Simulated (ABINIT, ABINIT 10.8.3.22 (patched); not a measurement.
# LiHF2 (C2/m): changed settings of a GW run in ABINIT

A base run on LiHF2 (C2/m), then changed inputs.

Method: PBEsol and many-body steps on it, plane waves, in ABINIT 10.8.3.22 (patched build).

### Step 1. Starting point

It takes space group C2/m (No. 12, monoclinic). The conventional cell has a = 5.095 Å, b = 3.070 Å, c = 4.903 Å, α = 90.00°, β = 121.02°, γ = 90.00°. Nearest to Li lie 6 F at 2.00 to 2.04 Å. Nearest to H lie 2 F at 1.14 Å. Nearest to F lie 1 H at 1.14 Å and 3 Li at 2.00 to 2.04 Å. Farther neighbours and most contacts between anions are not listed.

The cell and positions are those that the Materials Project relaxed with its own functionals (PBE, PBE+U or r2SCAN), kept fixed.

### Step 2. Screening, 4×4×2 mesh, 20 bands, screening to 87.1 eV

This step: ABINIT 10.8.3.22 (patched build); RPA screening on PBEsol, plane waves, norm-conserving pseudopotentials.

The RPA dielectric matrix is built and inverted for each q.

The input, run.abi:

```
acell 3*1.0 Angstrom
rprim 
  2.547496000000 -1.534899000000 0.000000000000
  2.547496000000 1.534899000000 0.000000000000
  -2.526944000000 -0.000000000000 4.201520000000
ntypat 3
znucl 3 1 9
natom 4
typat 1 2 3 3
xred 
  0.000000000000 0.000000000000 0.000000000000
  0.000000000000 0.000000000000 0.500000000000
  0.209803000000 0.209803000000 0.750702000000
  0.790197000000 0.790197000000 0.249298000000
pp_dirpath "pseudos"
pseudos "Li.upf, H.upf, F.upf"
ecut 36
ngkpt 4 4 2
nshiftk 1
shiftk 0 0 0
kptopt 1
chksymbreak 0
istwfk *1
occopt 1
irdwfk 1
optdriver 3
nband 20
ecuteps 3.2
inclvkb 2
awtr 1
symchi 1
indata_prefix "in"
outdata_prefix "out"
tmpdata_prefix "tmp"
```

The run is started by

```sh
abinit run.abi > log
```

Log:

```text
.Version 10.8.3.22 of ABINIT. v10.8.2 released Aug 2026.

 Symmetries : space group C2/m (# 12); Bravais mC (1-face-center monocl.)
[... echo of the input left out ...]
== DATASET  1 ==================================================================
-   mpi_nproc: 1, omp_nthreads: -1 (-1 if OMP is not activated)

--- !DatasetInfo
iteration_state: {dtset: 1, }
dimensions: {natom: 4, nkpt: 14, mband: 20, nsppol: 1, nspinor: 1, nspden: 1, mpw: 2327, }
cutoff_energies: {ecut:  36.0, pawecutdg:  -1.0, }
electrons: {nelect:   1.80000000E+01, charge:   0.00000000E+00, occopt:   1.00000000E+00, tsmear:   1.00000000E-02, }

 SCREENING: Calculation of the susceptibility and dielectric matrices

 Based on a program developped by R.W. Godby, V. Olevano, G. Onida, and L. Reining.
 Incorporated in ABINIT by V. Olevano, G.-M. Rignanese, and M. Torrent.
.Using double precision arithmetic ; gwpc =  8

[... cell and pseudopotentials left out ...]
--------------------------------------------------------------------------------

 ==== K-mesh for the wavefunctions ====
 Number of points in the irreducible wedge :    14
[... list of points left out ...]
 Together with  4 symmetry operations and time-reversal symmetry
 yields    32 points in the full Brillouin Zone.

 ==== Q-mesh for the screening function ====
 Number of points in the irreducible wedge :    14
[... list of points left out ...]
 Together with  4 symmetry operations and time-reversal symmetry
 yields    32 points in the full Brillouin Zone.

 setmesh: FFT mesh size selected  =    18x   18x   27
          total number of points  =         8748

 vcoul_init : cutoff-mode = AUXILIARY_FUNCTION
 q-points for optical limit:   1
     1)      0.000010    0.000020    0.000030

- screening: taking advantage of time-reversal symmetry
- Maximum band index for partially occupied states nbvw = 9
- Remaining bands to be divided among processors   nbcw = 11
- Number of bands treated by each node ~11

 Number of electrons calculated from density =   18.0000; Expected =   18.0000
 average of density, n =  0.081179
 r_s =    1.4327
 omega_plasma =   27.4839 [eV]

 calculating chi0 at frequencies [eV] :
  1    0.000000E+00    0.000000E+00
  2    0.000000E+00    2.748392E+01

--------------------------------------------------------------------------------
  q-point number  1        q = ( 0.000000, 0.000000, 0.000000) [r.l.u.]
--------------------------------------------------------------------------------
[... chi0 elements left out ...]
 For q-point:  0.000010 0.000020 0.000030
  dielectric constant =   2.0195
  dielectric constant without local fields =   2.0924

  Average fulfillment of the sum rule on Im[epsilon] for q-point    1 :     19.33  [%]
[... wings left out ...]
  q-point number  2        q = ( 0.250000, 0.000000, 0.000000) [r.l.u.]
--------------------------------------------------------------------------------
[... chi0 elements left out ...]
  Average fulfillment of the sum rule on Im[epsilon] for q-point    2 :     30.09  [%]

 [... 12 further q-points ...]
```

Wall time 6 s (1 MPI rank of Arm Neoverse V2, shared host); peak memory 0.17 GiB.

This step gave:

```
ε∞ with local fields, on this mesh, along the program's q direction : 2.019
the same without local fields                                       : 2.092
plasma frequency                                                    : 27.48 eV
plane waves in the screening matrix                                 : 63
```

Local fields lower ε∞ by 3 %. On a Γ-centred mesh this coarse the value itself is usually too large, while a short band sum pulls it down.

### Step 3. Base

The self-energy is evaluated for the states that the input lists, and the levels follow from it, in one-shot runs by the linearised quasiparticle equation.

This step: G0W0 on PBEsol, plane waves, norm-conserving pseudopotentials.

run.abi, as its differences from that of step 2:

```diff
@@ -25,8 +25,17 @@
 irdwfk 1
-optdriver 3
+optdriver 4
 nband 20
+gwcalctyp 0
+ecutsigx 36
+symsigma 1
+nkptgw 2
+kptgw 
+  0.0000000000 0.0000000000 0.5000000000
+  0.0000000000 0.0000000000 0.0000000000
+bdgw 
+  8 11
+  8 11
 ecuteps 3.2
-inclvkb 2
-awtr 1
-symchi 1
+irdscr 1
+ppmodel 1
 indata_prefix "in"
```

The run is started by

```sh
abinit run.abi > log
```

Log:

```text
.Version 10.8.3.22 of ABINIT. v10.8.2 released Aug 2026.

 Symmetries : space group C2/m (# 12); Bravais mC (1-face-center monocl.)
[... echo of the input left out ...]
== DATASET  1 ==================================================================
-   mpi_nproc: 1, omp_nthreads: -1 (-1 if OMP is not activated)

--- !DatasetInfo
iteration_state: {dtset: 1, }
dimensions: {natom: 4, nkpt: 14, mband: 20, nsppol: 1, nspinor: 1, nspden: 1, mpw: 2327, }
cutoff_energies: {ecut:  36.0, pawecutdg:  -1.0, }
electrons: {nelect:   1.80000000E+01, charge:   0.00000000E+00, occopt:   1.00000000E+00, tsmear:   1.00000000E-02, }

 SIGMA: Calculation of the GW corrections

 Based on a program developped by R.W. Godby, V. Olevano, G. Onida, and L. Reining.
 Incorporated in ABINIT by V. Olevano, G.-M. Rignanese, and M. Torrent.
.Using double precision arithmetic ; gwpc =  8

[... cell and pseudopotentials left out ...]
--------------------------------------------------------------------------------

 ==== K-mesh for the wavefunctions ====
 Number of points in the irreducible wedge :    14
[... list of points left out ...]
 Together with  4 symmetry operations and time-reversal symmetry
 yields    32 points in the full Brillouin Zone.

 ==== Q-mesh for screening function ====
 Number of points in the irreducible wedge :    14
[... list of points left out ...]
 Together with  4 symmetry operations and time-reversal symmetry
 yields    32 points in the full Brillouin Zone.

 vcoul_init : cutoff-mode = AUXILIARY_FUNCTION
 q-points for optical limit:   1
     1)      0.000010    0.000020    0.000030
 setmesh: FFT mesh size selected  =    27x   27x   45
          total number of points  =        32805

 Number of electrons calculated from density =   18.0000; Expected =   18.0000
 average of density, n =  0.081179
 r_s =    1.4327
 omega_plasma =   27.4839 [eV]

 === KS Band Gaps ===
  >>>> For spin  1
   Minimum direct gap =   8.5313 [eV], located at k-point      :   0.0000  0.0000  0.0000
   Fundamental gap    =   8.4081 [eV], Top of valence bands at :   0.0000  0.0000  0.5000
                                       Bottom of conduction at :   0.0000  0.0000  0.0000
 SIGMA fundamental parameters:
 PLASMON POLE MODEL  1
 number of plane-waves for SigmaX                 2327
 number of plane-waves for SigmaC and W             63
 number of plane-waves for wavefunctions          2327
 number of bands                                    20
 number of independent spin polarizations            1
 number of spinorial components                      1
 number of k-points in IBZ                          14
 number of q-points in IBZ                          14
 number of symmetry operations                       4
 number of k-points in BZ                           32
 number of q-points in BZ                           32
 number of frequencies for dSigma/dE                 9
 frequency step for dSigma/dE [eV]                0.25
 number of omega for Sigma on real axis              0
 max omega for Sigma on real axis  [eV]           0.00
 zcut for avoiding poles [eV]                     0.10

 EPSILON^-1 parameters (SCR file):
 dimension of the eps^-1 matrix on file             63
 dimension of the eps^-1 matrix used                63
 number of plane-waves for wavefunctions          2327
 number of bands                                    20
 number of q-points in IBZ                          14
 number of frequencies                               2
 number of real frequencies                          1
 number of imag frequencies                          1

 matrix elements of self-energy operator (all in [eV])

 Perturbative Calculation

--- !SelfEnergy_ee
iteration_state: {dtset: 1, }
kpoint     : [   0.000,    0.000,    0.500, ]
spin       : 1
KS_gap     :    9.591
QP_gap     :   14.479
Delta_QP_KS:    4.888
data: !SigmaeeData |
     Band     E0 <VxcDFT>   SigX SigC(E0)      Z dSigC/dE  Sig(E)    E-E0       E
        8  -2.711 -22.449 -30.373   4.838   0.831  -0.203 -25.013  -2.564  -5.275
        9  -2.601 -22.716 -30.636   4.813   0.832  -0.202 -25.301  -2.585  -5.185
       10   6.990 -10.436  -5.691  -2.185   0.900  -0.111  -8.132   2.303   9.294
       11   9.683 -11.936  -6.668  -2.312   0.894  -0.118  -9.293   2.644  12.326

--- !SelfEnergy_ee
iteration_state: {dtset: 1, }
kpoint     : [   0.000,    0.000,    0.000, ]
spin       : 1
KS_gap     :    8.531
QP_gap     :   13.074
Delta_QP_KS:    4.542
data: !SigmaeeData |
     Band     E0 <VxcDFT>   SigX SigC(E0)      Z dSigC/dE  Sig(E)    E-E0       E
        8  -2.809 -22.503 -30.483   4.818   0.831  -0.203 -25.131  -2.628  -5.437
        9  -2.724 -23.300 -30.563   4.440   0.837  -0.195 -25.662  -2.362  -5.086
       10   5.807 -10.780  -6.129  -2.233   0.902  -0.109  -8.600   2.181   7.988
       11  10.146  -8.563  -3.435  -2.365   0.906  -0.103  -6.059   2.504  12.650

== END DATASET(S) ==============================================================
================================================================================

 -outvars: echo values of variables after computation  --------
           etotal      0.0000000000E+00
            nband          20
             nkpt          14
          spgroup          12
 [... the other variables as echoed above ...]

 Calculation completed.
```

Wall time 2.6 s (1 MPI rank); peak memory 0.17 GiB.

This step gave:

```
G0W0 gap on the points computed              : 13.07 eV
starting gap on the mesh                     : 8.408 eV
k of the valence top                         : 0, 0, 0
k of the conduction bottom                   : 0, 0, 0
Z at the valence top                         : 0.837
Z at the conduction bottom                   : 0.902
least direct G0W0 gap on the computed points : 13.07 eV
```

The gap on the mesh goes from 8.41 eV to 13.07 eV, a correction of +4.67 eV.

### Step 4. Broadening of the poles

run.abi, as its differences from that of step 3:

```diff
@@ -40,2 +40,3 @@
 ppmodel 1
+zcut 0.01 eV
 indata_prefix "in"
```

The run is started by

```sh
abinit run.abi > log
```

Log:

```text
.Version 10.8.3.22 of ABINIT. v10.8.2 released Aug 2026.

 Symmetries : space group C2/m (# 12); Bravais mC (1-face-center monocl.)
[... echo of the input left out ...]
== DATASET  1 ==================================================================
-   mpi_nproc: 1, omp_nthreads: -1 (-1 if OMP is not activated)

--- !DatasetInfo
iteration_state: {dtset: 1, }
dimensions: {natom: 4, nkpt: 14, mband: 20, nsppol: 1, nspinor: 1, nspden: 1, mpw: 2327, }
cutoff_energies: {ecut:  36.0, pawecutdg:  -1.0, }
electrons: {nelect:   1.80000000E+01, charge:   0.00000000E+00, occopt:   1.00000000E+00, tsmear:   1.00000000E-02, }

 SIGMA: Calculation of the GW corrections

 Based on a program developped by R.W. Godby, V. Olevano, G. Onida, and L. Reining.
 Incorporated in ABINIT by V. Olevano, G.-M. Rignanese, and M. Torrent.
.Using double precision arithmetic ; gwpc =  8

[... cell and pseudopotentials left out ...]
--------------------------------------------------------------------------------

 ==== K-mesh for the wavefunctions ====
 Number of points in the irreducible wedge :    14
[... list of points left out ...]
 Together with  4 symmetry operations and time-reversal symmetry
 yields    32 points in the full Brillouin Zone.

 ==== Q-mesh for screening function ====
 Number of points in the irreducible wedge :    14
[... list of points left out ...]
 Together with  4 symmetry operations and time-reversal symmetry
 yields    32 points in the full Brillouin Zone.

 vcoul_init : cutoff-mode = AUXILIARY_FUNCTION
 q-points for optical limit:   1
     1)      0.000010    0.000020    0.000030
 setmesh: FFT mesh size selected  =    27x   27x   45
          total number of points  =        32805

 Number of electrons calculated from density =   18.0000; Expected =   18.0000
[...]
number of omega for Sigma on real axis              0
 max omega for Sigma on real axis  [eV]           0.00
 zcut for avoiding poles [eV]                     0.01

 EPSILON^-1 parameters (SCR file):
 dimension of the eps^-1 matrix on file             63
 dimension of the eps^-1 matrix used                63
 number of plane-waves for wavefunctions          2327
 number of bands                                    20
 number of q-points in IBZ                          14
 number of frequencies                               2
 number of real frequencies                          1
 number of imag frequencies                          1

 matrix elements of self-energy operator (all in [eV])

 Perturbative Calculation

--- !SelfEnergy_ee
iteration_state: {dtset: 1, }
kpoint     : [   0.000,    0.000,    0.500, ]
spin       : 1
KS_gap     :    9.591
QP_gap     :   14.479
Delta_QP_KS:    4.888
data: !SigmaeeData |
     Band     E0 <VxcDFT>   SigX SigC(E0)      Z dSigC/dE  Sig(E)    E-E0       E
        8  -2.711 -22.449 -30.373   4.838   0.831  -0.203 -25.013  -2.564  -5.275
        9  -2.601 -22.716 -30.636   4.813   0.832  -0.202 -25.301  -2.585  -5.185
       10   6.990 -10.436  -5.691  -2.185   0.900  -0.111  -8.132   2.303   9.294
[...]
--- !SelfEnergy_ee
iteration_state: {dtset: 1, }
kpoint     : [   0.000,    0.000,    0.000, ]
spin       : 1
KS_gap     :    8.531
QP_gap     :   13.074
Delta_QP_KS:    4.542
data: !SigmaeeData |
     Band     E0 <VxcDFT>   SigX SigC(E0)      Z dSigC/dE  Sig(E)    E-E0       E
[...]
10   5.807 -10.780  -6.129  -2.233   0.902  -0.109  -8.600   2.181   7.988
       11  10.146  -8.563  -3.435  -2.365   0.906  -0.103  -6.059   2.504  12.650

== END DATASET(S) ==============================================================
================================================================================

 -outvars: echo values of variables after computation  --------
           etotal      0.0000000000E+00
            nband          20
             nkpt          14
          spgroup          12
 [... the other variables as echoed above ...]

 Calculation completed.
```

Run time: 2.6 s. Hardware: 1 MPI rank; peak memory 0.17 GiB.

This step gave:

- G0W0 gap on the points computed: 13.07 eV
- starting gap on the mesh: 8.408 eV
- k of the valence top: 0, 0, 0
- k of the conduction bottom: 0, 0, 0
- Z at the valence top: 0.837
- Z at the conduction bottom: 0.902
- least direct G0W0 gap on the computed points: 13.07 eV

Against G0W0 in ABINIT (4×4×2 mesh, 20 bands, screening to 87.1 eV, Godby-Needs plasmon pole), the gap moves by +0.000 eV.

### Step 5. Exchange cutoff

run.abi, as its differences from that of step 4:

```diff
@@ -28,3 +28,3 @@
 gwcalctyp 0
-ecutsigx 36
+ecutsigx 72
 symsigma 1
@@ -40,3 +40,2 @@
 ppmodel 1
-zcut 0.01 eV
 indata_prefix "in"
```

The run is started by

```sh
abinit run.abi > log
```

Log:

```text
.Version 10.8.3.22 of ABINIT. v10.8.2 released Aug 2026.

 Symmetries : space group C2/m (# 12); Bravais mC (1-face-center monocl.)
[... echo of the input left out ...]
== DATASET  1 ==================================================================
-   mpi_nproc: 1, omp_nthreads: -1 (-1 if OMP is not activated)

--- !DatasetInfo
iteration_state: {dtset: 1, }
dimensions: {natom: 4, nkpt: 14, mband: 20, nsppol: 1, nspinor: 1, nspden: 1, mpw: 2327, }
cutoff_energies: {ecut:  36.0, pawecutdg:  -1.0, }
electrons: {nelect:   1.80000000E+01, charge:   0.00000000E+00, occopt:   1.00000000E+00, tsmear:   1.00000000E-02, }

 SIGMA: Calculation of the GW corrections

 Based on a program developped by R.W. Godby, V. Olevano, G. Onida, and L. Reining.
 Incorporated in ABINIT by V. Olevano, G.-M. Rignanese, and M. Torrent.
.Using double precision arithmetic ; gwpc =  8

[... cell and pseudopotentials left out ...]
--------------------------------------------------------------------------------

 ==== K-mesh for the wavefunctions ====
 Number of points in the irreducible wedge :    14
[... list of points left out ...]
 Together with  4 symmetry operations and time-reversal symmetry
 yields    32 points in the full Brillouin Zone.

 ==== Q-mesh for screening function ====
 Number of points in the irreducible wedge :    14
[... list of points left out ...]
 Together with  4 symmetry operations and time-reversal symmetry
 yields    32 points in the full Brillouin Zone.

 vcoul_init : cutoff-mode = AUXILIARY_FUNCTION
 q-points for optical limit:   1
     1)      0.000010    0.000020    0.000030
 setmesh: FFT mesh size selected  =    36x   36x   54
          total number of points  =        69984

 Number of electrons calculated from density =   18.0000; Expected =   18.0000
[...]
number of omega for Sigma on real axis              0
 max omega for Sigma on real axis  [eV]           0.00
 zcut for avoiding poles [eV]                     0.10

 EPSILON^-1 parameters (SCR file):
 dimension of the eps^-1 matrix on file             63
 dimension of the eps^-1 matrix used                63
 number of plane-waves for wavefunctions          2327
 number of bands                                    20
 number of q-points in IBZ                          14
 number of frequencies                               2
 number of real frequencies                          1
 number of imag frequencies                          1

 matrix elements of self-energy operator (all in [eV])

 Perturbative Calculation

--- !SelfEnergy_ee
iteration_state: {dtset: 1, }
kpoint     : [   0.000,    0.000,    0.500, ]
spin       : 1
KS_gap     :    9.591
QP_gap     :   14.486
Delta_QP_KS:    4.895
data: !SigmaeeData |
     Band     E0 <VxcDFT>   SigX SigC(E0)      Z dSigC/dE  Sig(E)    E-E0       E
        8  -2.711 -22.449 -30.382   4.838   0.831  -0.203 -25.021  -2.571  -5.282
        9  -2.601 -22.716 -30.646   4.813   0.832  -0.202 -25.309  -2.593  -5.193
       10   6.990 -10.436  -5.693  -2.185   0.900  -0.111  -8.134   2.302   9.292
[...]
--- !SelfEnergy_ee
iteration_state: {dtset: 1, }
kpoint     : [   0.000,    0.000,    0.000, ]
spin       : 1
KS_gap     :    8.531
QP_gap     :   13.082
Delta_QP_KS:    4.550
data: !SigmaeeData |
     Band     E0 <VxcDFT>   SigX SigC(E0)      Z dSigC/dE  Sig(E)    E-E0       E
[...]
10   5.807 -10.780  -6.130  -2.233   0.902  -0.109  -8.600   2.180   7.988
       11  10.146  -8.563  -3.435  -2.365   0.906  -0.103  -6.059   2.504  12.650

== END DATASET(S) ==============================================================
================================================================================

 -outvars: echo values of variables after computation  --------
           etotal      0.0000000000E+00
            nband          20
             nkpt          14
          spgroup          12
 [... the other variables as echoed above ...]

 Calculation completed.
```

Elapsed: 3.2 s, on 1 MPI rank; peak memory 0.22 GiB.

Numbers from this step:

```yaml
g0w0_gap_on_the_points_computed: 13.08 eV
starting_gap_on_the_mesh: 8.408 eV
k_of_the_valence_top: 0, 0, 0
k_of_the_conduction_bottom: 0, 0, 0
z_at_the_valence_top: 0.837
z_at_the_conduction_bottom: 0.902
least_direct_g0w0_gap_on_the_computed_points: 13.08 eV
```

(Continued in part 2 of 3.)

[Paths, hosts, dates, memory and timing lines, banners, echoed tables and standing remarks are left out of the program output.]

[Logs are printed without paths, hosts, clocks, repeated set-up lines and the standing remarks that a program may print on its own settings, such as how far it seeks lower states.]

[Runs of the session that timed out or met a known fault of the program may be left out.]

[Hosts, paths, dates, database ids (printed as entryN), source tags and the programs' standing remarks are cut or masked in the printed files.]

[G0W0 gaps are taken among the corrected bands and points alone; a level outside them can change the order at an edge.]

[Where the unnamed code stands beside ABINIT at settings called matched, ABINIT's density can come from a denser mesh and the files from another edition; pairs whose starting gaps differed by over 0.03 eV were left out, so agreement reads better than it is.]
